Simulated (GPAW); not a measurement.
# As K-edge XANES of As on a P site in NbPS, part 2 of 3

Aim: near-edge spectra at the defect, next to it and farther off in As on a P site in NbPS.

GPAW 26.7.0; X-ray absorption from dipole matrix elements to empty bands, plane-wave PAW LDA.

So far. Step 3 (Ground state of the crystal): The mesh shows no gap, so the system is treated as a metal and the core electron is put at the Fermi level (neutral cell).

### Step 5. Spectrum with XCH, As atom 17

The holes are 6.6 Å apart. In GPAW the data set carries the hole's charge, so charge=0 means a charged cell and charge=-1 a neutral one. The excited electron is kept in the cell, where it fills the lowest empty states and screens the hole. After the field has converged, empty bands are computed with the density fixed and the dipole matrix elements are summed.

The absorber has 1 P at 2.31 Å, 1 P at 2.51 Å and 4 Nb at 2.64 Å (6-fold; the defect atom itself).

Contents of xas.py:

```python
import numpy as np
from ase import Atoms
from ase.parallel import parprint, paropen
from gpaw import GPAW, PW, FermiDirac, Mixer, MixerDif, setup_paths
from gpaw.test import gen
setup_paths.insert(0, '.')
gen('As', name='fch1s', xcname='LDA', corehole=(1, 0, 1), write_xml=True)
from gpaw.mpi import world
world.barrier()

atoms = Atoms('Nb8S8AsP7',
    cell=[[1.719, 2.3625, 5.94],
     [-6.876, 0, 0],
     [-1.719, -7.0875, 5.94]],
    scaled_positions=[[0.4389365, 0.1550697, 0.8121103],
     [0.9349097, 0.4096436, 0.3167719],
     [0.4390824, 0.6586235, 0.8114366],
     [0.935535, 0.8997031, 0.3165202],
     [0.5592277, 0.8376263, 0.1882476],
     [0.064349, 0.0928548, 0.6856598],
     [0.5579044, 0.3471756, 0.1890517],
     [0.0641046, 0.596249, 0.6862044],
     [0.3194678, 0.0515825, 0.1078028],
     [0.8187376, 0.3028114, 0.6080747],
     [0.3153435, 0.5528392, 0.1063914],
     [0.8182269, 0.8019409, 0.6071257],
     [0.1780631, 0.1969027, 0.3936996],
     [0.6802012, 0.4478313, 0.8940921],
     [0.1824085, 0.696816, 0.3948979],
     [0.6816566, 0.9463516, 0.8937638],
     [0.8851779, 0.1923173, 0.1157401],
     [0.3823567, 0.4407547, 0.6185496],
     [0.8795207, 0.689504, 0.1212217],
     [0.3814398, 0.9406514, 0.6195491],
     [0.1190395, 0.8099779, 0.8802547],
     [0.6177663, 0.0592316, 0.3812401],
     [0.1286506, 0.3143953, 0.8705649],
     [0.6180469, 0.5592172, 0.3808866]],
    pbc=True)
atoms.calc = calc = GPAW(legacy_gpaw=True, mode=PW(400), xc='LDA', setups={16: 'fch1s'},
    kpts={'size': (3, 2, 2), 'gamma': True}, occupations=FermiDirac(0.1),
    charge=-1, mixer=Mixer(0.1, 5, 50), maxiter=150,
    convergence={'density': 0.0001}, txt='scf.txt')
energy = atoms.get_potential_energy() + calc.get_reference_energy()
ef = calc.get_fermi_level()
out = dict(energy=energy, fermi=ef, forces=atoms.get_forces().tolist())
parprint(f'all-electron energy {energy:.4f} eV, Fermi level {ef:.4f} eV')
ev = np.array([[calc.get_eigenvalues(k, s) for k in range(len(calc.get_ibz_k_points()))] for s in range(calc.get_number_of_spins())])
out['homo'], out['lumo'], out['counts'] = ev[ev < ef].max(), ev[ev > ef].min(), sorted(set((ev < ef).sum((0, 2)).tolist()))
out['filled'] = (ev[:, 0] < ef).sum(1).tolist()

from ase.units import Ha
from gpaw.xas import dipole_matrix_elements
nb = int(calc.get_number_of_electrons() / 2) + 221
top, nb = nb, nb + 8 + nb // 12
nscf = calc.fixed_density(kpts={'size': (3, 3, 2), 'gamma': True}, nbands=nb,
    convergence={'bands': top, 'eigenstates': 1e-5}, maxiter=60, txt='nscf.txt')
cell = atoms.cell.array
ops = [cell.T @ U.T @ np.linalg.inv(cell.T) for U in nscf.wfs.kd.symmetry.op_scc]
E = np.arange(-6, 28, 0.1)
fwhm = np.interp(E, [4, 25], [2.14, 3.5])
Y, X, zero, highest = 0, 0, 1e9, 1e9
for spin in range(nscf.get_number_of_spins()):
    wfs = nscf.wfs
    A = dipole_matrix_elements(wfs.setups[16])
    eps = np.zeros((wfs.kd.nibzkpts, nb))
    d = np.zeros((3, A.shape[1], wfs.kd.nibzkpts, nb), complex)
    for kpt in wfs.kpt_u:
        if kpt.s == spin and 16 in kpt.P_ani:
            eps[kpt.k] = kpt.eps_n * Ha
            d[:, :, kpt.k] = (kpt.weight * wfs.nspins / 2) ** 0.5 * np.inner(A, kpt.P_ani[16])
    world.sum(eps)
    world.sum(d)
    T = np.einsum('amkn,bmkn->abkn', d, d.conj()).real
    T = sum(np.einsum('ai,ijkn,bj->abkn', R, T, R) for R in ops) / len(ops)
    empty = eps > ef
    zero, highest = min(zero, eps[empty].min()), min(highest, eps[:, top - 1].min())
    lines = [(eps, T, empty)] if spin == 0 else lines + [(eps, T, empty)]
for eps, T, empty in lines:
    f = np.einsum('aakn->akn', T).reshape(3, -1)
    x = eps.ravel() - zero
    w = np.interp(x, E, fwhm) / 2.35482
    g = np.exp(-0.5 * ((E[:, None] - x) / w) ** 2) / (w * (2 * np.pi) ** 0.5)
    Y = Y + (f * empty.ravel()) @ g.T
    X = X + (f * ~empty.ravel()) @ g.T
out.update(E=E.round(2).tolist(), xas=Y.tolist(), xes=X.tolist(), zero=zero, valid=highest - zero, nk=len(eps), nb=nb)
for i in range(0, len(E), 10):
    parprint(f'{E[i]:7.2f}', *(f'{v:10.3e}' for v in Y[:, i]))
import json
with paropen('out.json', 'w') as f:
    json.dump(out, f)
```

Run with:

```bash
> OMP_NUM_THREADS=1 mpirun -n 4 gpaw python xas.py
```

Numbers of over 12 decimals in the logs are rounded to 6 here.

The program printed:

```text
Input parameters:
  charge: -1
  convergence: {density: 0.0001}
  kpts: {gamma: True,
         size: (3, 2, 2)}
  maxiter: 150
  mixer: {backend: pulay,
          beta: 0.1,
          method: separate,
          nmaxold: 5,
          weight: 50}
  mode: {ecut: 400.0,
         name: pw}
  occupations: {fixmagmom: False,
                name: fermi-dirac,
                width: 0.1}
  setups: {16: fch1s}

Initialize ...

[... PAW data sets ...]

Reference energy: -1031398.833758  # eV

Spin-paired calculation

[... convergence settings ...]
Symmetries present (total): 1
  [... symmetry matrices ...]

12 k-points: 3 x 2 x 2 Monkhorst-Pack grid + [0.000000,1/4,1/4]
8 k-points in the irreducible part of the Brillouin zone
       k-points in crystal coordinates                weights
   0:     0.00000000    0.00000000    0.00000000          1/12
   1:     0.00000000    0.00000000    0.50000000          1/12
   2:     0.00000000    0.50000000    0.00000000          1/12
   3:     0.00000000    0.50000000    0.50000000          1/12
   4:     0.33333333    0.00000000    0.00000000          2/12
   5:     0.33333333    0.00000000    0.50000000          2/12
   6:     0.33333333    0.50000000    0.00000000          2/12
   7:     0.33333333    0.50000000    0.50000000          2/12

Wave functions: Plane wave expansion
  Cutoff energy: 400.000 eV
  Number of coefficients (min, max): 7006, 7043
  Pulay-stress correction: 0.000000 eV/Ang^3 (de/decut=0.000000)
  Using FFTW library
  Wavefunction extrapolation:
    Improved wavefunction reuse through dual PAW basis

Occupation numbers: Fermi-Dirac:
  width: 0.1000  # eV

Eigensolver
   Davidson(niter=2)

Densities:
  Coarse grid: 32*32*45 grid
  Fine grid: 64*64*90 grid
  Total Charge: 0.000000

Density mixing:
  Method: separate
  Backend: pulay
  Linear mixing parameter: 0.1
  old densities: 5
  Width of damping distribution: 1.1
  Damping of long wavelength oscillations: 50

[... Hamiltonian set-up ...]
Number of atoms: 24
Number of atomic orbitals: 168
Number of bands in calculation: 120
Number of valence electrons: 193
Bands to converge: occupied

... initialized

Initializing position-dependent things.

Density initialized from atomic densities
Creating initial wave functions:
  120 bands from LCAO basis set

        S     SNS     S Nb
                    P        As
                   P       P
            Nb Nb    Nb Nb
         P       P
       P        P
            NbS    S Nb     S

Atomic positions and initial magnetic moments

Positions:
   0 Nb    -1.707745   -4.718844    7.431218    ( 0.0000,  0.0000,  0.0000)
   1 Nb    -1.754131   -0.036397    7.434989    ( 0.0000,  0.0000,  0.0000)
   2 Nb    -5.168772   -4.713725    7.428083    ( 0.0000,  0.0000,  0.0000)
   3 Nb    -5.122272   -0.033135    7.437208    ( 0.0000,  0.0000,  0.0000)
   4 Nb    -5.121804   -0.013029    4.440003    ( 0.0000,  0.0000,  0.0000)
   5 Nb    -1.706503   -4.707589    4.455052    ( 0.0000,  0.0000,  0.0000)
   6 Nb    -1.753122   -0.021855    4.436919    ( 0.0000,  0.0000,  0.0000)
[...]
21 P     -0.000688   -1.242566    5.934098    ( 0.0000,  0.0000,  0.0000)
  22 P     -3.437133   -5.866192    5.935340    ( 0.0000,  0.0000,  0.0000)
  23 P     -3.437499   -1.239398    5.933665    ( 0.0000,  0.0000,  0.0000)

Unit cell:
           periodic     x           y           z      points  spacing
  1. axis:    yes    1.719000    2.362500    5.940000    32     0.1897
  2. axis:    yes   -6.876000    0.000000    0.000000    32     0.2001
  3. axis:    yes   -1.719000   -7.087500    5.940000    45     0.1951

  Lengths:   6.619665   6.876000   9.405914
  Angles:   79.469590  75.504981 105.051123

Effective grid spacing dv^(1/3) = 0.2031

iter:   1  -227.744737
iter:   2  -215.903076   -0.57  -1.01
iter:   3  -210.002086   -0.63  -1.11
iter:   4  -209.078741   -0.98  -1.26
iter:   5  -208.794560   -1.95  -1.36
iter:   6  -208.512447   -1.50  -1.48
iter:   7  -208.427108   -2.76  -1.89
iter:   8  -208.393708   -3.17  -2.02
iter:   9  -208.376954c  -3.01  -2.19
iter:  10  -208.370764c  -3.31  -2.44
iter:  11  -208.369970c  -4.34  -2.94
iter:  12  -208.369604c  -4.36  -2.98
iter:  13  -208.368629c  -4.70  -3.03
iter:  14  -208.368534c  -5.20  -3.43
iter:  15  -208.368561c  -5.76  -3.44
iter:  16  -208.368372c  -5.76  -3.59
iter:  17  -208.368347c  -6.51  -3.76
iter:  18  -208.368343c  -6.54  -3.92
iter:  19  -208.368336c  -7.48c -4.23c

Converged after 19 iterations.

Dipole moment: (2.367069, 1.777172, 0.949172) |e|*Ang

Energy contributions relative to reference atoms: (reference = -1031398.833758)

Kinetic:       +117.088861
Potential:     -145.900953
External:        +0.000000
XC:            -178.339802
Entropy (-ST):   -0.561204
Local:           -0.935841
SIC:             +0.000000
--------------------------
Free energy:   -208.648938
Extrapolated:  -208.368336

Showing only first 2 kpts
 Kpt  Band  Eigenvalues  Occupancy
  0    94      9.88797    1.98651
  0    95     10.41170    0.87799
  0    96     10.46034    0.64964
  0    97     10.46298    0.63815

  1    94     10.07162    1.91825
  1    95     10.32715    1.29144
  1    96     10.36035    1.13335
[...]
Fermi level: 10.38717

No gap
No difference between direct/indirect transitions

Forces in eV/Ang:
  0 Nb    0.01078   -0.04992   -0.01402
  1 Nb   -0.23031   -0.07619    0.03561
  2 Nb   -0.03052   -0.01230   -0.08272
  3 Nb    0.21016   -0.09094    0.10155
  4 Nb    0.23288    0.01201   -0.02247
  5 Nb    0.02005    0.02347    0.02703
  6 Nb   -0.22460   -0.00800   -0.10381
[...]
21 P     0.00854   -0.35664   -0.00366
 22 P    -0.00126    1.00120    0.01975
 23 P     0.00016    0.18683    0.00149
Scalar-relativistic atomic LDA calculation for As (Arsenic, Z=33)
Core hole in 1s state (1s occupation: 1.0)
600 radial gridpoints.
|------------------------------------------------|
|------------------------------------------------|
[... the atom generator's iteration count ...]

Energy contributions:
-------------------------
Kinetic:    +1848.221203
XC:           -71.222916
Potential:  -3597.180510
-------------------------
Total:      -1820.182222

state      eigenvalue         ekin         rmax
-----------------------------------------------
1s^1.0 :  -444.459913   558.285946        0.030
2s^2.0 :   -58.180552   111.436223        0.167
2p^6.0 :   -52.176827   110.075392        0.132
3s^2.0 :    -8.028461    26.279806        0.509
3p^6.0 :    -5.986494    24.168502        0.501
3d^10.0:    -2.371475    19.328099        0.450
4s^2.0 :    -0.979366     3.858684        1.503
4p^3.0 :    -0.574271     2.680492        1.743
-----------------------------------------------
(units: Bohr and Hartree)

Generating PAW setup
Kinetic energy of the core from tauc = 1852.031774
Cutoffs:
rc(s)=2.000
rc(p)=2.000
rc(d)=2.000
rc(vbar)=1.800
rc(comp)=2.000
rc(nct)=2.000

Kinetic energy of the core states: 1832.462358
Charge: 1.0
Core electrons: 27.0
Valence electrons: 5.0
Pseudo-core charge: 0.757500
Shape function alpha=2.500
Pseudo-electron charge 6.380557
state    eigenvalue         norm
--------------------------------
4s(2) :    -0.979366     1.263349
*s    :     0.020634
4p(3) :    -0.574271     1.032119
*p    :     0.425729
*d    :     0.000000
--------------------------------

Diagonalizing with gridspacing h=0.050

state   all-electron     PAW
-------------------------------
4s:      -0.979366    -0.979786
4p:      -0.574271    -0.574667
*d:                   -0.129500
*f:                   -0.019130
-------------------------------
all-electron energy -1031607.2021 eV, Fermi level 10.3872 eV
[...]
25.00  9.827e-08  8.990e-08  9.483e-08
  26.00  1.036e-07  8.632e-08  9.711e-08
  27.00  1.094e-07  8.514e-08  9.955e-08
```

Wall time 6.2 min (4 MPI ranks of Arm Neoverse V1, shared host); peak memory 0.58 GiB.

The As K spectrum, As atom 17, excited-electron core hole (neutral cell) (energy from the lowest empty level; intensity scaled to a mean of 1 over the first 20 eV):

| E (eV) | isotropic | ε ∥ x | ε ∥ y | ε ∥ z |
| --- | --- | --- | --- | --- |
| -2.0 | 0.01 | 0.01 | 0.02 | 0.01 |
| -1.4 | 0.05 | 0.04 | 0.07 | 0.05 |
| -0.8 | 0.17 | 0.12 | 0.20 | 0.17 |
| -0.2 | 0.38 | 0.28 | 0.45 | 0.40 |
| 0.4 | 0.67 | 0.51 | 0.76 | 0.74 |
| 1.0 | 1.01 | 0.80 | 1.09 | 1.13 |
| 1.6 | 1.35 | 1.16 | 1.41 | 1.47 |
| 2.2 | 1.61 | 1.50 | 1.66 | 1.66 |
| 2.8 | 1.73 | 1.69 | 1.83 | 1.68 |
| 3.4 | 1.69 | 1.66 | 1.88 | 1.54 |
| 4.0 | 1.51 | 1.46 | 1.78 | 1.28 |
| 4.6 | 1.24 | 1.18 | 1.58 | 0.96 |
| 5.2 | 1.00 | 0.91 | 1.43 | 0.66 |
| 5.8 | 0.89 | 0.73 | 1.46 | 0.48 |
| 6.4 | 0.92 | 0.67 | 1.63 | 0.45 |
| 7.0 | 0.99 | 0.68 | 1.74 | 0.54 |
| 7.6 | 1.02 | 0.72 | 1.67 | 0.67 |
| 8.2 | 1.01 | 0.81 | 1.42 | 0.80 |
| 8.8 | 0.99 | 0.94 | 1.12 | 0.92 |
| 9.4 | 0.99 | 1.06 | 0.88 | 1.03 |
| 10.0 | 0.99 | 1.12 | 0.72 | 1.13 |
| 10.6 | 0.99 | 1.12 | 0.64 | 1.20 |
| 11.2 | 0.96 | 1.08 | 0.60 | 1.19 |
| 11.8 | 0.91 | 1.04 | 0.56 | 1.13 |
| 12.4 | 0.87 | 1.01 | 0.53 | 1.06 |
| 13.0 | 0.83 | 0.96 | 0.53 | 0.99 |
| 13.6 | 0.79 | 0.90 | 0.55 | 0.92 |
| 14.2 | 0.76 | 0.84 | 0.60 | 0.85 |
| 14.8 | 0.75 | 0.81 | 0.65 | 0.79 |
| 15.4 | 0.76 | 0.81 | 0.72 | 0.74 |
| 16.0 | 0.77 | 0.81 | 0.78 | 0.71 |
| 16.6 | 0.78 | 0.78 | 0.85 | 0.70 |
| 17.2 | 0.80 | 0.75 | 0.93 | 0.70 |
| 17.8 | 0.82 | 0.73 | 1.01 | 0.72 |
| 18.4 | 0.85 | 0.73 | 1.08 | 0.76 |
| 19.0 | 0.88 | 0.74 | 1.11 | 0.81 |
| 19.6 | 0.90 | 0.75 | 1.09 | 0.85 |
| 20.2 | 0.89 | 0.76 | 1.04 | 0.87 |
| 20.8 | 0.87 | 0.76 | 0.97 | 0.87 |
| 21.4 | 0.85 | 0.77 | 0.91 | 0.85 |
| 22.0 | 0.83 | 0.79 | 0.86 | 0.83 |
| 22.6 | 0.82 | 0.81 | 0.83 | 0.81 |
| 23.2 | 0.81 | 0.82 | 0.82 | 0.80 |
| 23.8 | 0.81 | 0.82 | 0.81 | 0.80 |
| 24.4 | 0.81 | 0.83 | 0.79 | 0.80 |
| 25.0 | 0.81 | 0.84 | 0.77 | 0.81 |
| 25.6 | 0.81 | 0.87 | 0.75 | 0.82 |
| 26.2 | 0.82 | 0.90 | 0.74 | 0.84 |

Main maxima below 25 eV (height): 3.0 eV (1.74), 7.8 eV (1.02) and 19.6 eV (0.90). A K edge sees empty p states on the absorber.

The energy difference (zero at 11881 eV) isn't read as a photon energy: for so heavy an absorber the terms left out (the hole's spin, the functional's error) amount to tens of eV or more.

### Step 6. Cell without a hole, the energy reference

The absorbing element, whose data set is made anew, changes for the next run, so it gets a reference energy of its own.

Contents of scf.py:

```python
import numpy as np
from ase import Atoms
from ase.parallel import parprint, paropen
from gpaw import GPAW, PW, FermiDirac, Mixer, MixerDif, setup_paths
from gpaw.test import gen
setup_paths.insert(0, '.')
gen('P', name='nch1s', xcname='LDA', corehole=(1, 0, 0), write_xml=True)
from gpaw.mpi import world
world.barrier()

atoms = Atoms('Nb8S8AsP7',
    cell=[[1.719, 2.3625, 5.94],
     [-6.876, 0, 0],
     [-1.719, -7.0875, 5.94]],
    scaled_positions=[[0.4389365, 0.1550697, 0.8121103],
     [0.9349097, 0.4096436, 0.3167719],
     [0.4390824, 0.6586235, 0.8114366],
     [0.935535, 0.8997031, 0.3165202],
     [0.5592277, 0.8376263, 0.1882476],
     [0.064349, 0.0928548, 0.6856598],
     [0.5579044, 0.3471756, 0.1890517],
     [0.0641046, 0.596249, 0.6862044],
     [0.3194678, 0.0515825, 0.1078028],
     [0.8187376, 0.3028114, 0.6080747],
     [0.3153435, 0.5528392, 0.1063914],
     [0.8182269, 0.8019409, 0.6071257],
     [0.1780631, 0.1969027, 0.3936996],
     [0.6802012, 0.4478313, 0.8940921],
     [0.1824085, 0.696816, 0.3948979],
     [0.6816566, 0.9463516, 0.8937638],
     [0.8851779, 0.1923173, 0.1157401],
     [0.3823567, 0.4407547, 0.6185496],
     [0.8795207, 0.689504, 0.1212217],
     [0.3814398, 0.9406514, 0.6195491],
     [0.1190395, 0.8099779, 0.8802547],
     [0.6177663, 0.0592316, 0.3812401],
     [0.1286506, 0.3143953, 0.8705649],
     [0.6180469, 0.5592172, 0.3808866]],
    pbc=True)
atoms.calc = calc = GPAW(legacy_gpaw=True, mode=PW(400), xc='LDA', setups={22: 'nch1s'},
    kpts={'size': (3, 2, 2), 'gamma': True}, occupations=FermiDirac(0.1),
    charge=0, mixer=Mixer(0.1, 5, 50), maxiter=150,
    convergence={'density': 0.0001}, txt='scf.txt')
energy = atoms.get_potential_energy() + calc.get_reference_energy()
ef = calc.get_fermi_level()
out = dict(energy=energy, fermi=ef, forces=atoms.get_forces().tolist())
parprint(f'all-electron energy {energy:.4f} eV, Fermi level {ef:.4f} eV')
ev = np.array([[calc.get_eigenvalues(k, s) for k in range(len(calc.get_ibz_k_points()))] for s in range(calc.get_number_of_spins())])
out['homo'], out['lumo'], out['counts'] = ev[ev < ef].max(), ev[ev > ef].min(), sorted(set((ev < ef).sum((0, 2)).tolist()))
out['filled'] = (ev[:, 0] < ef).sum(1).tolist()
import json
with paropen('out.json', 'w') as f:
    json.dump(out, f)
```

Run with:

```bash
> OMP_NUM_THREADS=1 mpirun -n 4 gpaw python scf.py
```

The program printed:

```text
Input parameters:
  convergence: {density: 0.0001}
  kpts: {gamma: True,
         size: (3, 2, 2)}
  maxiter: 150
  mixer: {backend: pulay,
          beta: 0.1,
          method: separate,
          nmaxold: 5,
          weight: 50}
  mode: {ecut: 400.0,
         name: pw}
  occupations: {fixmagmom: False,
                name: fermi-dirac,
                width: 0.1}
  setups: {22: nch1s}

Initialize ...

[...]
3s(2) :    -0.515028     1.126397
*s    :     0.484972
3p(3) :    -0.205646     1.006802
*p    :     0.794354
*d    :     0.000000
--------------------------------

Diagonalizing with gridspacing h=0.050

state   all-electron     PAW
-------------------------------
3s:      -0.515028    -0.515337
3p:      -0.205646    -0.205904
*d:                    0.038554
*f:                    0.072541
-------------------------------
all-electron energy -1043487.9851 eV, Fermi level 10.3350 eV
[key lines of the parts left out:]
Converged after 21 iterations.
Dipole moment: (2.093246, 1.476524, 0.623858) |e|*Ang
Free energy:   -199.166271
Fermi level: 10.33504
```

Elapsed: 81 s, on 4 MPI ranks; peak memory 0.41 GiB; 5.4 min of CPU time.

Reference energy: -1043487.985 eV with the cores included.

(Part 2 of 3 ends here.)

[Banner, clock and machine lines of the logs are left out without a mark of their own.]

[Logs are printed without paths, hosts, clocks, repeated set-up lines and the standing remarks that a program may print on its own settings, such as how far it seeks lower states.]

[Hosts, paths, dates, database ids (printed as entryN), source tags and the programs' standing remarks are cut or masked in the printed files.]

[Lists of maxima count a maximum above −3 eV only where it reaches 4 % of the highest in the window and stands out from its surroundings by 2 % of it (1.5 % where it reaches 55 %); shoulders and weaker maxima are passed over, and of the rest the first, up to two pre-edge ones and the few strongest are named.]
